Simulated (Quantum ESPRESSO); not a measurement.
# Magnetic state of SrMn2As2 from several starts, part 2 of 2

Aim: find out which collinear order of SrMn2As2 costs least.

Quantum ESPRESSO 7.5; PBEsol; plane waves with GBRV 1.5 PBEsol potentials, no spin-orbit coupling.

So far, absolute magnetization (μB): step 2 (run 1, typed as ferro ++) 6.45; step 3 (antiferromagnetic, Kohn–Sham states 34, start moments [0.0 …) 7.61.

### Step 4. Run 3 (antiferro q=(0,0,1/2) +−−+)

The cell is doubled to 10 atoms to hold this order. The wavevector q is in fractions of the reciprocal vectors of the crystal's primitive cell, as the cells of these inputs are built from it; moments change sign between cells as cos(2π q·R).

Input file pw.in:

```
&CONTROL
  calculation = 'scf'
  prefix = 'pwscf'
  outdir = './tmp'
  pseudo_dir = './pseudo'
  disk_io = 'nowf'
/
&SYSTEM
  ibrav = 0
  nat = 10
  ntyp = 4
  ecutwfc = 40
  ecutrho = 280
  nbnd = 64
  occupations = 'smearing'
  smearing = 'fd'
  degauss = 0.00734986
  nspin = 2
  starting_magnetization(1) = 0
  starting_magnetization(2) = 0.2333
  starting_magnetization(3) = -0.2333
  starting_magnetization(4) = 0
/
&ELECTRONS
  conv_thr = 2d-08
  electron_maxstep = 150
  mixing_beta = 0.3
/
ATOMIC_SPECIES
Sr     87.6200 sr_pbesol_v1.uspp.F.UPF
Mn1    54.9380 mn_pbesol_v1.5.uspp.F.UPF
Mn2    54.9380 mn_pbesol_v1.5.uspp.F.UPF
As     74.9216 as_pbesol_v1.uspp.F.UPF
CELL_PARAMETERS angstrom
   4.0763099881    0.0000000000    0.0000000000
  -2.0381549941    3.5301880034    0.0000000000
   0.0000000000    0.0000000000   14.7029340000
ATOMIC_POSITIONS crystal
Sr      0.0000000000    0.0000000000    0.0000000000
Sr      0.0000000000    0.0000000000    0.5000000000
Mn1     0.6666666700    0.3333333300    0.1938415000
Mn2     0.6666666700    0.3333333300    0.6938415000
Mn2     0.3333333300    0.6666666700    0.3061585000
Mn1     0.3333333300    0.6666666700    0.8061585000
As      0.6666666700    0.3333333300    0.3589785000
As      0.6666666700    0.3333333300    0.8589785000
As      0.3333333300    0.6666666700    0.1410215000
As      0.3333333300    0.6666666700    0.6410215000
K_POINTS automatic
8 8 2 0 0 0
```

Command:

```sh
$ OMP_NUM_THREADS=1 mpirun -n 4 pw.x -nk 4 -in pw.in > pw.out
```

The program printed:

```text
     [... lines left out ...]
Program PWSCF v.7.5 starts
     [... lines left out ...]
     number of atoms/cell      =           10
     [... lines left out ...]
     number of electrons       =       100.00
     number of Kohn-Sham states=           64
     kinetic-energy cutoff     =      40.0000  Ry
     charge density cutoff     =     280.0000  Ry
     scf convergence threshold =      2.0E-08
     [... lines left out ...]
     12 Sym. Ops., with inversion, found
     [... lines left out ...]
     number of k points=    20  Fermi-Dirac smearing, width (Ry)=  0.0073
     [... lines left out ...]
     iteration # 16     ecut=    40.00 Ry     beta= 0.30
     [... lines left out ...]
     Magnetic moment per site  (integrated on atomic sphere of radius R)
     atom   1 (R=0.317)  charge=  8.1394  magn=  0.0043
     atom   2 (R=0.317)  charge=  8.1394  magn= -0.0043
     atom   3 (R=0.246)  charge= 13.0721  magn=  3.3032
     atom   4 (R=0.246)  charge= 13.0721  magn= -3.3032
     atom   5 (R=0.246)  charge= 13.0721  magn= -3.3032
     atom   6 (R=0.246)  charge= 13.0721  magn=  3.3032
     atom   7 (R=0.246)  charge=  2.7238  magn=  0.0162
     atom   8 (R=0.246)  charge=  2.7238  magn= -0.0162
     atom   9 (R=0.246)  charge=  2.7238  magn= -0.0162
     atom  10 (R=0.246)  charge=  2.7238  magn=  0.0162
     [... lines left out ...]
     the Fermi energy is     9.6848 ev
!    total energy              =   -1144.73665076 Ry
     estimated scf accuracy    <          5.3E-09 Ry
     smearing contrib. (-TS)   =      -0.01086192 Ry
     [... lines left out ...]
     total magnetization       =     0.00 Bohr mag/cell
     absolute magnetization    =    15.21 Bohr mag/cell
     convergence has been achieved in  16 iterations
```

It took 2 min on 4 MPI ranks of Arm Neoverse V2, shared host; peak memory 1.2 GiB; 8 min of CPU time.

Spin moment in the atom's sphere by atom:

| atom | spin moment in the atom's sphere (μB) |
| --- | --- |
| Sr1 | 0.00 |
| Sr2 | 0.00 |
| Mn3 | 3.30 |
| Mn4 | -3.30 |
| Mn5 | -3.30 |
| Mn6 | 3.30 |
| As7 | 0.02 |
| As8 | -0.02 |
| As9 | -0.02 |
| As10 | 0.02 |

This step gave:

| Item | Value |
| --- | --- |
| smearing term TS | 0.1478 eV |
| magnetization | 0 μB |
| absolute magnetization | 15.21 μB |
| final state | antiferromagnetic |

### Step 5. Start 4: no spin polarisation

Input file pw.in:

```
&CONTROL
  calculation = 'scf'
  prefix = 'pwscf'
  outdir = './tmp'
  pseudo_dir = './pseudo'
  disk_io = 'nowf'
/
&SYSTEM
  ibrav = 0
  nat = 5
  ntyp = 3
  ecutwfc = 40
  ecutrho = 280
  nbnd = 34
  occupations = 'smearing'
  smearing = 'fd'
  degauss = 0.00734986
/
&ELECTRONS
  conv_thr = 1d-08
  electron_maxstep = 150
  mixing_beta = 0.3
/
ATOMIC_SPECIES
Sr     87.6200 sr_pbesol_v1.uspp.F.UPF
Mn     54.9380 mn_pbesol_v1.5.uspp.F.UPF
As     74.9216 as_pbesol_v1.uspp.F.UPF
CELL_PARAMETERS angstrom
   4.0763099881    0.0000000000    0.0000000000
  -2.0381549941    3.5301880034    0.0000000000
   0.0000000000    0.0000000000    7.3514670000
ATOMIC_POSITIONS crystal
Sr      0.0000000000    0.0000000000    0.0000000000
Mn      0.6666666700    0.3333333300    0.3876830000
Mn      0.3333333300    0.6666666700    0.6123170000
As      0.6666666700    0.3333333300    0.7179570000
As      0.3333333300    0.6666666700    0.2820430000
K_POINTS automatic
8 8 4 0 0 0
```

The program printed:

```text
     [... lines left out ...]
Program PWSCF v.7.5 starts
     [... lines left out ...]
     number of atoms/cell      =            5
     [... lines left out ...]
     number of electrons       =        50.00
     number of Kohn-Sham states=           34
     kinetic-energy cutoff     =      40.0000  Ry
     charge density cutoff     =     280.0000  Ry
     scf convergence threshold =      1.0E-08
     [... lines left out ...]
     12 Sym. Ops., with inversion, found
     [... lines left out ...]
     number of k points=    35  Fermi-Dirac smearing, width (Ry)=  0.0073
     [... lines left out ...]
     iteration # 13     ecut=    40.00 Ry     beta= 0.30
     [... lines left out ...]
     the Fermi energy is     9.3318 ev
!    total energy              =    -572.25488395 Ry
     estimated scf accuracy    <          2.3E-09 Ry
     smearing contrib. (-TS)   =      -0.02101863 Ry
     [... lines left out ...]
     convergence has been achieved in  13 iterations
```

Run time: 20 s. Hardware: 4 MPI ranks; peak memory 0.46 GiB.

This step gave:

* smearing term TS: 0.2860 eV
* final state: non-magnetic (no spin polarisation)

### Step 6. The states side by side

An order is kept where moments of 0.15 μB or more survive with the typed signs; meshes match where a doubled cell samples the same k points as the first cell.

Orders:

| start | final state | typed order kept | energy over the lowest (meV a seeded atom) | largest site moment (μB) | net moment (μB a cell of the first run) | mesh matched | CPU time (s) |
| --- | --- | --- | --- | --- | --- | --- | --- |
| ferro ++ | ferromagnetic | yes | 255.8 | 2.776 | 5.871 | yes | 187.4 |
| antiferro +- | antiferromagnetic | yes | 0 | 3.297 | 0 | yes | 176 |
| antiferro q=(0,0,1/2) +--+ | antiferromagnetic | yes | 9.744 | 3.303 | 0 | yes | 477.7 |
| no spin polarisation | non-magnetic | - | 781.5 | 0 | 0 | yes | 80.49 |

### Step 7. The lowest state again, with its states saved

Input file pw.in:

```
&CONTROL
  calculation = 'scf'
  prefix = 'pwscf'
  outdir = './tmp'
  pseudo_dir = './pseudo'
  disk_io = 'low'
/
&SYSTEM
  ibrav = 0
  celldm(1) = 8
  nat = 5
  ntyp = 4
  ecutwfc = 40
  ecutrho = 280
  nbnd = 38
  occupations = 'smearing'
  smearing = 'fd'
  degauss = 0.00734986
  nspin = 2
  starting_magnetization(1) = 0
  starting_magnetization(2) = 0.2333
  starting_magnetization(3) = -0.2333
  starting_magnetization(4) = 0
/
&ELECTRONS
  conv_thr = 1d-08
  electron_maxstep = 150
  mixing_beta = 0.3
/
ATOMIC_SPECIES
Sr     87.6200 sr_pbesol_v1.uspp.F.UPF
Mn1    54.9380 mn_pbesol_v1.5.uspp.F.UPF
Mn2    54.9380 mn_pbesol_v1.5.uspp.F.UPF
As     74.9216 as_pbesol_v1.uspp.F.UPF
CELL_PARAMETERS alat
   0.9628886845732    0.0000000000000    0.0000000000000
  -0.4814443422984    0.8338860618582    0.0000000000000
   0.0000000000000    0.0000000000000    1.7365324055280
ATOMIC_POSITIONS crystal
Sr      0.0000000000    0.0000000000    0.0000000000
Mn1     0.6666666700    0.3333333300    0.3876830000
Mn2     0.3333333300    0.6666666700    0.6123170000
As      0.6666666700    0.3333333300    0.7179570000
As      0.3333333300    0.6666666700    0.2820430000
K_POINTS automatic
8 8 4 0 0 0
```

The program printed:

```text
     [... lines left out ...]
Program PWSCF v.7.5 starts
     [... lines left out ...]
     number of atoms/cell      =            5
     [... lines left out ...]
     number of electrons       =        50.00
     number of Kohn-Sham states=           38
     kinetic-energy cutoff     =      40.0000  Ry
     charge density cutoff     =     280.0000  Ry
     scf convergence threshold =      1.0E-08
     [... lines left out ...]
      6 Sym. Ops. (no inversion) found
     [... lines left out ...]
     number of k points=    35  Fermi-Dirac smearing, width (Ry)=  0.0073
     [... lines left out ...]
     iteration # 15     ecut=    40.00 Ry     beta= 0.30
     [... lines left out ...]
     Magnetic moment per site  (integrated on atomic sphere of radius R)
     atom   1 (R=0.306)  charge=  8.1388  magn= -0.0000
     atom   2 (R=0.237)  charge= 13.0723  magn=  3.2969
     atom   3 (R=0.237)  charge= 13.0723  magn= -3.2969
     atom   4 (R=0.237)  charge=  2.7233  magn=  0.0168
     atom   5 (R=0.237)  charge=  2.7233  magn= -0.0168
     [... lines left out ...]
     the Fermi energy is     9.7203 ev
!    total energy              =    -572.36975772 Ry
     estimated scf accuracy    <          2.1E-09 Ry
     smearing contrib. (-TS)   =      -0.00546023 Ry
     [... lines left out ...]
     total magnetization       =     0.00 Bohr mag/cell
     absolute magnetization    =     7.61 Bohr mag/cell
     convergence has been achieved in  15 iterations
```

Wall time 46 s (4 MPI ranks); peak memory 0.71 GiB.

Read from the output:

| Quantity | Value |
| --- | --- |
| smearing term TS | 0.07429 eV |
| magnetization | 0 μB |
| absolute magnetization | 7.606 μB |
| final state | antiferromagnetic |
| largest moment | 3.297 μB |

### Step 8. Projections on atomic orbitals

projwfc.x projects the saved states on orthogonalised atomic orbitals of the pseudopotential files.

The program printed:

```text
[banner, memory and clock lines left out]
Program PROJWFC v.7.5 starts

     [... lines left out ...]
     IMPORTANT: XC functional enforced from input :
     Exchange-correlation= PBESOL
                           (   1   4  10   8   0   0   0)
     Any further DFT definition will be discarded
     Please, verify this is what you really want

     G-vector sticks info

     Check: negative core charge=   -0.000020

     negative rho (up, down):  3.276E-02 3.276E-02

     Gaussian broadening (read from input): ngauss,degauss=   0    0.010000

     Calling projwave ....

  Problem Sizes
  natomwfc =           47
  nbnd     =           38
  nkstot   =           70
  npwx     =         3088
  nkb      =           90

     Atomic states used for projection
     (read from pseudopotential files):

     state #   1: atom   1 (Sr ), wfc  1 (l=0 m= 1)
     state #   2: atom   1 (Sr ), wfc  2 (l=1 m= 1)
     state #   3: atom   1 (Sr ), wfc  2 (l=1 m= 2)
     state #   4: atom   1 (Sr ), wfc  2 (l=1 m= 3)
     state #   5: atom   1 (Sr ), wfc  3 (l=2 m= 1)
     state #   6: atom   1 (Sr ), wfc  3 (l=2 m= 2)
     state #   7: atom   1 (Sr ), wfc  3 (l=2 m= 3)
     state #   8: atom   1 (Sr ), wfc  3 (l=2 m= 4)
     state #   9: atom   1 (Sr ), wfc  3 (l=2 m= 5)
     state #  10: atom   1 (Sr ), wfc  4 (l=0 m= 1)
     state #  11: atom   1 (Sr ), wfc  5 (l=1 m= 1)
     state #  12: atom   1 (Sr ), wfc  5 (l=1 m= 2)
     state #  13: atom   1 (Sr ), wfc  5 (l=1 m= 3)
     state #  14: atom   2 (Mn1), wfc  1 (l=0 m= 1)
     state #  15: atom   2 (Mn1), wfc  2 (l=1 m= 1)
     state #  16: atom   2 (Mn1), wfc  2 (l=1 m= 2)
     state #  17: atom   2 (Mn1), wfc  2 (l=1 m= 3)
     state #  18: atom   2 (Mn1), wfc  3 (l=0 m= 1)
     state #  19: atom   2 (Mn1), wfc  4 (l=2 m= 1)
     state #  20: atom   2 (Mn1), wfc  4 (l=2 m= 2)
     state #  21: atom   2 (Mn1), wfc  4 (l=2 m= 3)
     state #  22: atom   2 (Mn1), wfc  4 (l=2 m= 4)
     state #  23: atom   2 (Mn1), wfc  4 (l=2 m= 5)
     state #  24: atom   2 (Mn1), wfc  5 (l=1 m= 1)
     state #  25: atom   2 (Mn1), wfc  5 (l=1 m= 2)
     state #  26: atom   2 (Mn1), wfc  5 (l=1 m= 3)
     state #  27: atom   3 (Mn2), wfc  1 (l=0 m= 1)
     state #  28: atom   3 (Mn2), wfc  2 (l=1 m= 1)
     state #  29: atom   3 (Mn2), wfc  2 (l=1 m= 2)
     state #  30: atom   3 (Mn2), wfc  2 (l=1 m= 3)
     state #  31: atom   3 (Mn2), wfc  3 (l=0 m= 1)
     state #  32: atom   3 (Mn2), wfc  4 (l=2 m= 1)
     state #  33: atom   3 (Mn2), wfc  4 (l=2 m= 2)
     state #  34: atom   3 (Mn2), wfc  4 (l=2 m= 3)
     state #  35: atom   3 (Mn2), wfc  4 (l=2 m= 4)
     state #  36: atom   3 (Mn2), wfc  4 (l=2 m= 5)
     state #  37: atom   3 (Mn2), wfc  5 (l=1 m= 1)
     state #  38: atom   3 (Mn2), wfc  5 (l=1 m= 2)
     state #  39: atom   3 (Mn2), wfc  5 (l=1 m= 3)
     state #  40: atom   4 (As ), wfc  1 (l=0 m= 1)
     state #  41: atom   4 (As ), wfc  2 (l=1 m= 1)
     state #  42: atom   4 (As ), wfc  2 (l=1 m= 2)
     state #  43: atom   4 (As ), wfc  2 (l=1 m= 3)
     state #  44: atom   5 (As ), wfc  1 (l=0 m= 1)
     state #  45: atom   5 (As ), wfc  2 (l=1 m= 1)
     state #  46: atom   5 (As ), wfc  2 (l=1 m= 2)
     state #  47: atom   5 (As ), wfc  2 (l=1 m= 3)

 [... projections of the bands left out ...]

Lowdin Charges:

     Atom #   1: total charge =  10.3099, s =  2.1556, p =  6.6703, d =  1.4839,
                 spin up      =   5.1549, s =  1.0778,
                 spin up      =   5.1549, p =  3.3352, pz=  1.1085, px=  1.1133, py=  1.1133,
                 spin up      =   5.1549, d =  0.7419, dz2=  0.1110, dxz=  0.1747, dyz=  0.1747, dx2-y2=  0.1408, dxy=  0.1408,
                 spin down    =   5.1549, s =  1.0778,
                 spin down    =   5.1549, p =  3.3352, pz=  1.1085, px=  1.1133, py=  1.1133,
                 spin down    =   5.1549, d =  0.7419, dz2=  0.1110, dxz=  0.1747, dyz=  0.1747, dx2-y2=  0.1408, dxy=  0.1408,
                 polarization =  -0.0000, s = -0.0000, p = -0.0000, d =  0.0000,
     Atom #   2: total charge =  15.2179, s =  2.3822, p =  7.2205, d =  5.6152,
                 spin up      =   9.5052, s =  1.2251,
                 spin up      =   9.5052, p =  3.6867, pz=  1.2284, px=  1.2292, py=  1.2292,
                 spin up      =   9.5052, d =  4.5934, dz2=  0.9209, dxz=  0.9005, dyz=  0.9005, dx2-y2=  0.9358, dxy=  0.9358,
                 spin down    =   5.7127, s =  1.1571,
                 spin down    =   5.7127, p =  3.5338, pz=  1.1906, px=  1.1716, py=  1.1716,
                 spin down    =   5.7127, d =  1.0217, dz2=  0.2572, dxz=  0.2367, dyz=  0.2367, dx2-y2=  0.1456, dxy=  0.1456,
                 polarization =   3.7925, s =  0.0679, p =  0.1529, d =  3.5717,
     Atom #   3: total charge =  15.2179, s =  2.3822, p =  7.2205, d =  5.6152,
                 spin up      =   5.7127, s =  1.1571,
                 spin up      =   5.7127, p =  3.5338, pz=  1.1906, px=  1.1716, py=  1.1716,
                 spin up      =   5.7127, d =  1.0218, dz2=  0.2572, dxz=  0.2367, dyz=  0.2367, dx2-y2=  0.1456, dxy=  0.1456,
                 spin down    =   9.5052, s =  1.2251,
                 spin down    =   9.5052, p =  3.6867, pz=  1.2284, px=  1.2292, py=  1.2292,
                 spin down    =   9.5052, d =  4.5934, dz2=  0.9209, dxz=  0.9005, dyz=  0.9005, dx2-y2=  0.9358, dxy=  0.9358,
                 polarization =  -3.7925, s = -0.0679, p = -0.1529, d = -3.5717,
     Atom #   4: total charge =   4.5891, s =  1.2232, p =  3.3658, d =  0.0000,
                 spin up      =   2.3262, s =  0.6129,
                 spin up      =   2.3262, p =  1.7132, pz=  0.5403, px=  0.5865, py=  0.5865,
                 spin up      =   2.3262, d =  0.0000, dz2=  0.0000, dxz=  0.0000, dyz=  0.0000, dx2-y2=  0.0000, dxy=  0.0000,
                 spin down    =   2.2629, s =  0.6103,
                 spin down    =   2.2629, p =  1.6526, pz=  0.5917, px=  0.5304, py=  0.5304,
                 spin down    =   2.2629, d =  0.0000, dz2=  0.0000, dxz=  0.0000, dyz=  0.0000, dx2-y2=  0.0000, dxy=  0.0000,
                 polarization =   0.0633, s =  0.0026, p =  0.0607, d =  0.0000,
     Atom #   5: total charge =   4.5891, s =  1.2232, p =  3.3658, d =  0.0000,
                 spin up      =   2.2629, s =  0.6103,
                 spin up      =   2.2629, p =  1.6526, pz=  0.5917, px=  0.5304, py=  0.5304,
                 spin up      =   2.2629, d =  0.0000, dz2=  0.0000, dxz=  0.0000, dyz=  0.0000, dx2-y2=  0.0000, dxy=  0.0000,
                 spin down    =   2.3262, s =  0.6129,
                 spin down    =   2.3262, p =  1.7133, pz=  0.5403, px=  0.5865, py=  0.5865,
                 spin down    =   2.3262, d =  0.0000, dz2=  0.0000, dxz=  0.0000, dyz=  0.0000, dx2-y2=  0.0000, dxy=  0.0000,
                 polarization =  -0.0633, s = -0.0026, p = -0.0607, d =  0.0000,
     Spilling Parameter:   0.0015
```

It took 2.3 s on 4 MPI ranks; peak memory 0.36 GiB; 9.3 s of CPU time.

| atom | moment in the sphere (μB) | Löwdin moment (μB) | Löwdin charge (e) |
| --- | --- | --- | --- |
| Sr1 | 0.000 | 0.000 | 10.310 |
| Mn2 | 3.297 | 3.792 | 15.218 |
| Mn3 | -3.297 | -3.792 | 15.218 |
| As4 | 0.017 | 0.063 | 4.589 |
| As5 | -0.017 | -0.063 | 4.589 |

### Step 9. Outcome

```json
{"lowest state found": "antiferromagnetic (from antiferro +-)", "largest site moment": "3.30 μB", "next state with moments": "antiferromagnetic, 9.74 meV a seeded atom higher", "state without moments": "781 meV a seeded atom higher"}
```

What this shows: The largest moment reads 3.30 μB in the sphere and 3.79 μB by Löwdin projection; a site moment hangs on how space is shared out. This is the lowest of 4 collinear or spinless starts, no proof of the ground state. A computed site moment is spin alone and hangs on the region that is counted: the program's spheres do not touch and miss the tail of the moment. Measured moments hold any orbital part as well, and belong to the order of the sample, which need not be the order of this run. Energies are free energies at an electronic temperature of 1160 K, which lowers moments and differences where the moments are itinerant.

Comparison with the measured values:

| quantity | measured | in the sphere | Löwdin |
| --- | --- | --- | --- |
| moment (Mn) (μB) | 3.6 | 3.30 (-8.4 %) | 3.79 (+5.3 %) |

Measured values from arxiv:1606.03969 (2016).

Verdict: For the moment, of the levels listed nearest comes Löwdin (+5.3 %) and farthest in the sphere (-8.4 %). No cell relaxation is part of this session.

[Logs and program files are shortened in this print: banners, set-up blocks, solver, clock and traceback lines can be left out without a mark of their own.]

[Logs are printed without paths, hosts, clocks, repeated set-up lines and the standing remarks that a program may print on its own settings, such as how far it seeks lower states.]

[Hosts, paths, dates, database ids (printed as entryN), source tags and the programs' standing remarks are cut or masked in the printed files.]

[Where a cell is said to come from a database of computed structures, the database is the Materials Project.]
